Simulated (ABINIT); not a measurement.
## CsPbCl3 (R32): G0W0 with and without spin-orbit coupling

Aim: spinor G0W0 for CsPbCl3 (R32) beside the scalar-relativistic result.

Main program and level: ABINIT 10.8.3; PBEsol and many-body steps on it, plane waves.

## (1) The starting structure

It takes space group R32 (No. 155, trigonal). Conventional cell: a = 8.006 Å, b = 8.006 Å, c = 9.887 Å, α = 90.00°, β = 90.00°, γ = 120.00°. Nearest to Cs lie 12 Cl at 3.85 to 4.15 Å. Nearest to Pb lie 6 Cl at 2.84 Å. Nearest to Cl lie 2 Pb at 2.84 Å and 4 Cs at 3.85 to 4.15 Å. Farther neighbours and most contacts between anions are not listed.

As a file:

```cif
data_structure
_symmetry_space_group_name_H-M 'P 1'
_symmetry_Int_Tables_number 1
_cell_length_a 5.6769
_cell_length_b 5.6769
_cell_length_c 5.6769
_cell_angle_alpha 89.685
_cell_angle_beta 89.685
_cell_angle_gamma 89.685
_cell_volume 182.95
loop_
_atom_site_label
_atom_site_type_symbol
_atom_site_fract_x
_atom_site_fract_y
_atom_site_fract_z
_atom_site_occupancy
Cs1 Cs 0.50000 0.50000 0.50000 1
Pb2 Pb 0.00000 0.00000 0.00000 1
Cl3 Cl 0.50000 0.01860 0.98140 1
Cl4 Cl 0.01860 0.98140 0.50000 1
Cl5 Cl 0.98140 0.50000 0.01860 1
```

The cell and positions are those that the Materials Project relaxed with its own functionals (PBE, PBE+U or r2SCAN), kept fixed. Spin-orbit coupling is left out unless a step names it.

## (2) Empty states on the mesh, 2×2×2 mesh, 125 bands

This step: ABINIT 10.8.3; DFT, PBEsol, plane waves, norm-conserving pseudopotentials.

The sums over transitions need many empty states on a uniform mesh; this step solves for them.

Input file run.abi:

```
acell 3*1.0 Angstrom
rprim 
  4.003155115600 2.311222683600 3.295555457400
  -4.003155115600 2.311222683600 3.295555457400
  0.000000000000 -4.622445367199 3.295555457400
ntypat 3
znucl 55 82 17
natom 5
typat 1 2 3 3 3
xred 
  0.500000000000 0.500000000000 0.500000000000
  0.000000000000 -0.000000000000 0.000000000000
  0.500000000000 0.018600300000 0.981399700000
  0.018600300000 0.981399700000 0.500000000000
  0.981399700000 0.500000000000 0.018600300000
pp_dirpath "pseudos"
pseudos "Cs.upf, Pb.upf, Cl.upf"
ecut 32
ngkpt 2 2 2
nshiftk 1
shiftk 0 0 0
kptopt 1
chksymbreak 0
iscf -2
irdden 1
istwfk *1
nband 125
nbdbuf 10
tolwfr 1e-09
nstep 60
prtvol 0
indata_prefix "in"
outdata_prefix "out"
tmpdata_prefix "tmp"
```

Started as:

```sh
> OMP_NUM_THREADS=1 mpirun -n 4 abinit run.abi > log
```

Numbers of over 12 decimals in the logs are rounded to 6 here.

The log of the run:

```text
.Version 10.8.3 of ABINIT. v10.8.2 released Aug 2026.

 Symmetries : space group R3 2 (#155); Bravais hR (rhombohedral)
[... echo of the input left out ...]
== DATASET  1 ==================================================================
-   mpi_nproc: 4, omp_nthreads: 1 (-1 if OMP is not activated)

--- !DatasetInfo
iteration_state: {dtset: 1, }
dimensions: {natom: 5, nkpt: 4, mband: 125, nsppol: 1, nspinor: 1, nspden: 1, mpw: 10731, }
cutoff_energies: {ecut:  32.0, pawecutdg:  -1.0, }
[...]
1.08327    1.11210    1.11210    1.11253    1.12333    1.13121    1.13121    1.17936
   1.18256    1.18256    1.20550    1.21260    1.21260    1.23850    1.25246    1.25247
   1.26841    1.29789    1.30123    1.32426    1.34110
 prteigrs : prtvol=0 or 1, do not print more k-points.

== END DATASET(S) ==============================================================
================================================================================

 -outvars: echo values of variables after computation  --------
            nband         125
             nkpt           4
          spgroup         155
 [... the other variables as echoed above ...]

 Calculation completed.
```

It took 66 s on 4 MPI ranks of Arm Neoverse V1, shared host; peak memory 0.47 GiB; 4.4 min of CPU time.

This step gave:

```
gap                                                           : 2.037 eV
k of the valence top                                          : 0.5, 0.5, 0.5
k of the conduction bottom                                    : 0.5, 0.5, 0.5
least direct gap                                              : 2.037 eV
k points computed                                             : 4
lowest point of the top converged band, above the valence top : 30.00 eV
```

On this mesh the gap is 2.037 eV.

The density comes from a self-consistent run that is not shown.

## (3) Screening, 2×2×2 mesh, 115 bands, screening to 98 eV

The RPA dielectric matrix is built and inverted for each q.

This step: RPA screening on PBEsol, plane waves, norm-conserving pseudopotentials.

Changes to run.abi since step 2:

```diff
@@ -23,10 +23,11 @@
 chksymbreak 0
-iscf -2
-irdden 1
 istwfk *1
-nband 125
-nbdbuf 10
-tolwfr 1e-09
-nstep 60
-prtvol 0
+occopt 1
+irdwfk 1
+optdriver 3
+nband 115
+ecuteps 3.6
+inclvkb 0
+awtr 1
+symchi 1
 indata_prefix "in"
```

The log of the run:

```text
.Version 10.8.3 of ABINIT. v10.8.2 released Aug 2026.

 Symmetries : space group R3 2 (#155); Bravais hR (rhombohedral)
[... echo of the input left out ...]
== DATASET  1 ==================================================================
-   mpi_nproc: 4, omp_nthreads: 1 (-1 if OMP is not activated)

--- !DatasetInfo
iteration_state: {dtset: 1, }
dimensions: {natom: 5, nkpt: 4, mband: 115, nsppol: 1, nspinor: 1, nspden: 1, mpw: 10731, }
cutoff_energies: {ecut:  32.0, pawecutdg:  -1.0, }
electrons: {nelect:   5.20000000E+01, charge:   0.00000000E+00, occopt:   1.00000000E+00, tsmear:   1.00000000E-02, }

 SCREENING: Calculation of the susceptibility and dielectric matrices

 Based on a program developped by R.W. Godby, V. Olevano, G. Onida, and L. Reining.
 Incorporated in ABINIT by V. Olevano, G.-M. Rignanese, and M. Torrent.
.Using double precision arithmetic ; gwpc =  8

[... cell and pseudopotentials left out ...]
--------------------------------------------------------------------------------

 ==== K-mesh for the wavefunctions ====
 Number of points in the irreducible wedge :     4
[... list of points left out ...]
 Together with  6 symmetry operations and time-reversal symmetry
 yields     8 points in the full Brillouin Zone.

 ==== Q-mesh for the screening function ====
 Number of points in the irreducible wedge :     4
[... list of points left out ...]
 Together with  6 symmetry operations and time-reversal symmetry
 yields     8 points in the full Brillouin Zone.

 setmesh: FFT mesh size selected  =    40x   40x   40
          total number of points  =        64000

 vcoul_init : cutoff-mode = AUXILIARY_FUNCTION
 q-points for optical limit:   1
     1)      0.000010    0.000020    0.000030

- screening: taking advantage of time-reversal symmetry
- Maximum band index for partially occupied states nbvw = 26
- Remaining bands to be divided among processors   nbcw = 89
- Number of bands treated by each node ~22

 Number of electrons calculated from density =   52.0000; Expected =   52.0000
 average of density, n =  0.042119
 r_s =    1.7830
 omega_plasma =   19.7969 [eV]

 calculating chi0 at frequencies [eV] :
  1    0.000000E+00    0.000000E+00
  2    0.000000E+00    1.979689E+01

--------------------------------------------------------------------------------
  q-point number  1        q = ( 0.000000, 0.000000, 0.000000) [r.l.u.]
--------------------------------------------------------------------------------
[... chi0 elements left out ...]
 For q-point:  0.000010 0.000020 0.000030
  dielectric constant =   6.8318
  dielectric constant without local fields =   7.8209

  Average fulfillment of the sum rule on Im[epsilon] for q-point    1 :     51.37  [%]
[... wings left out ...]
  q-point number  2        q = ( 0.500000, 0.000000, 0.000000) [r.l.u.]
--------------------------------------------------------------------------------
[... chi0 elements left out ...]
  Average fulfillment of the sum rule on Im[epsilon] for q-point    2 :     59.49  [%]

 [... 2 further q-points ...]
```

The job ended after 20 s (4 MPI ranks; peak memory 1.2 GiB; 78 s of CPU time).

This step gave:

* ε∞ with local fields, on this mesh, along the program's q direction: 6.832
* the same without local fields: 7.821
* plasma frequency: 19.80 eV
* plane waves in the screening matrix: 413

Local fields lower ε∞ by 13 %. On a Γ-centred mesh this coarse the value itself is usually too large, while a short band sum pulls it down.

## (4) Scalar-relativistic

The self-energy is evaluated for the states that the input lists, and the levels follow from it, in one-shot runs by the linearised quasiparticle equation.

This step: G0W0 on PBEsol, plane waves, norm-conserving pseudopotentials.

Changes to run.abi since step 3:

```diff
@@ -26,8 +26,17 @@
 irdwfk 1
-optdriver 3
+optdriver 4
 nband 115
+gwcalctyp 0
+ecutsigx 32
+symsigma 1
+nkptgw 2
+kptgw 
+  0.5000000000 0.5000000000 0.5000000000
+  0.0000000000 0.0000000000 0.0000000000
+bdgw 
+  24 29
+  24 29
 ecuteps 3.6
-inclvkb 0
-awtr 1
-symchi 1
+irdscr 1
+ppmodel 1
 indata_prefix "in"
```

The log of the run:

```text
.Version 10.8.3 of ABINIT. v10.8.2 released Aug 2026.

 Symmetries : space group R3 2 (#155); Bravais hR (rhombohedral)
[... echo of the input left out ...]
== DATASET  1 ==================================================================
-   mpi_nproc: 4, omp_nthreads: 1 (-1 if OMP is not activated)

--- !DatasetInfo
iteration_state: {dtset: 1, }
dimensions: {natom: 5, nkpt: 4, mband: 115, nsppol: 1, nspinor: 1, nspden: 1, mpw: 10731, }
cutoff_energies: {ecut:  32.0, pawecutdg:  -1.0, }
electrons: {nelect:   5.20000000E+01, charge:   0.00000000E+00, occopt:   1.00000000E+00, tsmear:   1.00000000E-02, }

 SIGMA: Calculation of the GW corrections

 Based on a program developped by R.W. Godby, V. Olevano, G. Onida, and L. Reining.
 Incorporated in ABINIT by V. Olevano, G.-M. Rignanese, and M. Torrent.
.Using double precision arithmetic ; gwpc =  8

[... cell and pseudopotentials left out ...]
--------------------------------------------------------------------------------

 ==== K-mesh for the wavefunctions ====
 Number of points in the irreducible wedge :     4
[... list of points left out ...]
 Together with  6 symmetry operations and time-reversal symmetry
 yields     8 points in the full Brillouin Zone.

 ==== Q-mesh for screening function ====
 Number of points in the irreducible wedge :     4
[... list of points left out ...]
 Together with  6 symmetry operations and time-reversal symmetry
 yields     8 points in the full Brillouin Zone.

 vcoul_init : cutoff-mode = AUXILIARY_FUNCTION
 q-points for optical limit:   1
     1)      0.000010    0.000020    0.000030
 setmesh: FFT mesh size selected  =    60x   60x   60
          total number of points  =       216000

 Number of electrons calculated from density =   52.0000; Expected =   52.0000
 average of density, n =  0.042119
 r_s =    1.7830
 omega_plasma =   19.7969 [eV]

 === KS Band Gaps ===
  >>>> For spin  1
   Minimum direct gap =   2.0369 [eV], located at k-point      :   0.5000  0.5000  0.5000
   Fundamental gap    =   2.0369 [eV], Top of valence bands at :   0.5000  0.5000  0.5000
                                       Bottom of conduction at :   0.5000  0.5000  0.5000
 SIGMA fundamental parameters:
 PLASMON POLE MODEL  1
 number of plane-waves for SigmaX                10731
 number of plane-waves for SigmaC and W            413
 number of plane-waves for wavefunctions         10731
 number of bands                                   115
 number of independent spin polarizations            1
 number of spinorial components                      1
 number of k-points in IBZ                           4
 number of q-points in IBZ                           4
 number of symmetry operations                       6
 number of k-points in BZ                            8
 number of q-points in BZ                            8
 number of frequencies for dSigma/dE                 9
 frequency step for dSigma/dE [eV]                0.25
 number of omega for Sigma on real axis              0
 max omega for Sigma on real axis  [eV]           0.00
 zcut for avoiding poles [eV]                     0.10

 EPSILON^-1 parameters (SCR file):
 dimension of the eps^-1 matrix on file            413
 dimension of the eps^-1 matrix used               413
 number of plane-waves for wavefunctions         10731
 number of bands                                   115
 number of q-points in IBZ                           4
 number of frequencies                               2
 number of real frequencies                          1
 number of imag frequencies                          1

 matrix elements of self-energy operator (all in [eV])

 Perturbative Calculation

--- !SelfEnergy_ee
iteration_state: {dtset: 1, }
kpoint     : [   0.500,    0.500,    0.500, ]
spin       : 1
KS_gap     :    2.037
QP_gap     :    3.453
Delta_QP_KS:    1.416
data: !SigmaeeData |
     Band     E0 <VxcDFT>   SigX SigC(E0)      Z dSigC/dE  Sig(E)    E-E0       E
       24   0.282 -14.066 -18.414   3.285   0.775  -0.290 -14.890  -0.825  -0.543
       25   0.282 -14.066 -18.414   3.285   0.775  -0.290 -14.890  -0.825  -0.543
       26   2.148 -15.489 -17.881   2.128   0.796  -0.256 -15.700  -0.211   1.937
       27   4.185 -10.472  -6.255  -2.755   0.825  -0.213  -9.267   1.205   5.390
       28   4.185 -10.472  -6.255  -2.755   0.825  -0.213  -9.267   1.205   5.390
       29   4.186 -10.485  -6.255  -2.753   0.824  -0.214  -9.268   1.217   5.404

--- !SelfEnergy_ee
iteration_state: {dtset: 1, }
kpoint     : [   0.000,    0.000,    0.000, ]
spin       : 1
KS_gap     :    5.656
QP_gap     :    7.045
Delta_QP_KS:    1.389
data: !SigmaeeData |
     Band     E0 <VxcDFT>   SigX SigC(E0)      Z dSigC/dE  Sig(E)    E-E0       E
[...]
27   5.627  -6.367  -2.610  -3.079   0.847  -0.181  -5.793   0.574   6.202
       28   6.686  -6.699  -2.865  -2.958   0.847  -0.181  -5.958   0.741   7.427
       29   6.686  -6.699  -2.865  -2.958   0.847  -0.181  -5.958   0.741   7.427

== END DATASET(S) ==============================================================
================================================================================

 -outvars: echo values of variables after computation  --------
           etotal      0.0000000000E+00
            nband         115
             nkpt           4
          spgroup         155
 [... the other variables as echoed above ...]

 Calculation completed.
```

Run time: 17 s. Hardware: 4 MPI ranks; peak memory 1.1 GiB.

This step gave:

| Property | Result |
| --- | --- |
| G0W0 gap on the points computed | 3.453 eV |
| starting gap on the mesh | 2.037 eV |
| k of the valence top | 0.5, 0.5, 0.5 |
| k of the conduction bottom | 0.5, 0.5, 0.5 |
| Z at the valence top | 0.796 |
| Z at the conduction bottom | 0.825 |
| least direct G0W0 gap on the computed points | 3.453 eV |

The gap on the mesh goes from 2.04 eV to 3.45 eV, a correction of +1.42 eV.

## (5) Empty states on the mesh, 2×2×2 mesh, 252 bands

This step: DFT, PBEsol with spin-orbit coupling, plane waves, norm-conserving pseudopotentials.

Changes to run.abi since step 4:

```diff
@@ -18,2 +18,3 @@
 ecut 32
+nspinor 2
 ngkpt 2 2 2
@@ -23,20 +24,10 @@
 chksymbreak 0
+iscf -2
+irdden 1
 istwfk *1
-occopt 1
-irdwfk 1
-optdriver 4
-nband 115
-gwcalctyp 0
-ecutsigx 32
-symsigma 1
-nkptgw 2
-kptgw 
-  0.5000000000 0.5000000000 0.5000000000
-  0.0000000000 0.0000000000 0.0000000000
-bdgw 
-  24 29
-  24 29
-ecuteps 3.6
-irdscr 1
-ppmodel 1
+nband 252
+nbdbuf 22
+tolwfr 1e-09
+nstep 60
+prtvol 0
 indata_prefix "in"
```

The log of the run:

```text
.Version 10.8.3 of ABINIT. v10.8.2 released Aug 2026.

 Symmetries : space group R3 2 (#155); Bravais hR (rhombohedral)
[... echo of the input left out ...]
== DATASET  1 ==================================================================
-   mpi_nproc: 4, omp_nthreads: 1 (-1 if OMP is not activated)

--- !DatasetInfo
iteration_state: {dtset: 1, }
dimensions: {natom: 5, nkpt: 4, mband: 252, nsppol: 1, nspinor: 2, nspden: 1, mpw: 10731, }
cutoff_energies: {ecut:  32.0, pawecutdg:  -1.0, }
[...]
1.21286    1.21286    1.23857    1.23857    1.25197    1.25198    1.25223    1.25223
   1.26856    1.26861    1.29489    1.29495    1.30110    1.30115    1.31650    1.31691
   1.32717    1.32787    1.34123    1.35128
 prteigrs : prtvol=0 or 1, do not print more k-points.

== END DATASET(S) ==============================================================
================================================================================

 -outvars: echo values of variables after computation  --------
            nband         252
             nkpt           4
          spgroup         155
 [... the other variables as echoed above ...]

 Calculation completed.
```

Run time: 8.7 min. Hardware: 4 MPI ranks; peak memory 0.84 GiB; 35 min of CPU time.

Numbers from this step:

```yaml
gap: 0.8212 eV
k_of_the_valence_top: 0.5, 0.5, 0.5
k_of_the_conduction_bottom: 0.5, 0.5, 0.5
least_direct_gap: 0.8212 eV
k_points_computed: 4
lowest_point_of_the_top_converged_band_above_the_valence_top: 29.97 eV
```

On this mesh the gap is 0.821 eV.

The density comes from a self-consistent run that is not shown, made with spin-orbit coupling and fully relativistic files.

## (6) Screening, 2×2×2 mesh, 230 bands, screening to 98 eV

This step: RPA screening on PBEsol with spin-orbit coupling, plane waves, norm-conserving pseudopotentials.

Changes to run.abi since step 5:

```diff
@@ -24,10 +24,11 @@
 chksymbreak 0
-iscf -2
-irdden 1
 istwfk *1
-nband 252
-nbdbuf 22
-tolwfr 1e-09
-nstep 60
-prtvol 0
+occopt 1
+irdwfk 1
+optdriver 3
+nband 230
+ecuteps 3.6
+inclvkb 0
+awtr 1
+symchi 1
 indata_prefix "in"
```

The log of the run:

```text
.Version 10.8.3 of ABINIT. v10.8.2 released Aug 2026.

 Symmetries : space group R3 2 (#155); Bravais hR (rhombohedral)
[... echo of the input left out ...]
== DATASET  1 ==================================================================
-   mpi_nproc: 4, omp_nthreads: 1 (-1 if OMP is not activated)

--- !DatasetInfo
iteration_state: {dtset: 1, }
dimensions: {natom: 5, nkpt: 4, mband: 230, nsppol: 1, nspinor: 2, nspden: 1, mpw: 10731, }
cutoff_energies: {ecut:  32.0, pawecutdg:  -1.0, }
electrons: {nelect:   5.20000000E+01, charge:   0.00000000E+00, occopt:   1.00000000E+00, tsmear:   1.00000000E-02, }

 SCREENING: Calculation of the susceptibility and dielectric matrices

 Based on a program developped by R.W. Godby, V. Olevano, G. Onida, and L. Reining.
 Incorporated in ABINIT by V. Olevano, G.-M. Rignanese, and M. Torrent.
.Using double precision arithmetic ; gwpc =  8

[... cell and pseudopotentials left out ...]
--------------------------------------------------------------------------------

 ==== K-mesh for the wavefunctions ====
 Number of points in the irreducible wedge :     4
[... list of points left out ...]
 Together with  6 symmetry operations and time-reversal symmetry
 yields     8 points in the full Brillouin Zone.

 ==== Q-mesh for the screening function ====
 Number of points in the irreducible wedge :     4
[... list of points left out ...]
 Together with  6 symmetry operations and time-reversal symmetry
 yields     8 points in the full Brillouin Zone.

 setmesh: FFT mesh size selected  =    40x   40x   40
          total number of points  =        64000

 vcoul_init : cutoff-mode = AUXILIARY_FUNCTION
 q-points for optical limit:   1
     1)      0.000010    0.000020    0.000030

- screening: taking advantage of time-reversal symmetry
- Maximum band index for partially occupied states nbvw = 52
- Remaining bands to be divided among processors   nbcw = 178
- Number of bands treated by each node ~44

 Number of electrons calculated from density =   52.0000; Expected =   52.0000
 average of density, n =  0.042119
 r_s =    1.7830
 omega_plasma =   19.7969 [eV]

 calculating chi0 at frequencies [eV] :
  1    0.000000E+00    0.000000E+00
  2    0.000000E+00    1.979689E+01

--------------------------------------------------------------------------------
  q-point number  1        q = ( 0.000000, 0.000000, 0.000000) [r.l.u.]
--------------------------------------------------------------------------------
[... chi0 elements left out ...]
 For q-point:  0.000010 0.000020 0.000030
  dielectric constant =  16.1083
  dielectric constant without local fields =  18.0244

  Average fulfillment of the sum rule on Im[epsilon] for q-point    1 :     51.39  [%]
[... wings left out ...]
  q-point number  2        q = ( 0.500000, 0.000000, 0.000000) [r.l.u.]
--------------------------------------------------------------------------------
[... chi0 elements left out ...]
  Average fulfillment of the sum rule on Im[epsilon] for q-point    2 :     60.04  [%]

 [... 2 further q-points ...]
```

Run time: 2.4 min. Hardware: 4 MPI ranks; peak memory 3.8 GiB; 9.5 min of CPU time.

Numbers from this step:

* ε∞ with local fields, on this mesh, along the program's q direction: 16.11
* the same without local fields: 18.02
* plasma frequency: 19.80 eV
* plane waves in the screening matrix: 413

(Part 1 of 2 ends here.)

[Paths, hosts, dates, memory and timing lines, banners, echoed tables and standing remarks are left out of the program output.]

[Logs are printed without paths, hosts, clocks, repeated set-up lines and the standing remarks that a program may print on its own settings, such as how far it seeks lower states.]

[Runs of the session that timed out or met a known fault of the program may be left out.]

[Hosts, paths, dates, database ids (printed as entryN), source tags and the programs' standing remarks are cut or masked in the printed files.]

[G0W0 gaps are taken among the corrected bands and points alone; a level outside them can change the order at an edge.]

[Where the unnamed code stands beside ABINIT at settings called matched, ABINIT's density can come from a denser mesh and the files from another edition; pairs whose starting gaps differed by over 0.03 eV were left out, so agreement reads better than it is.]
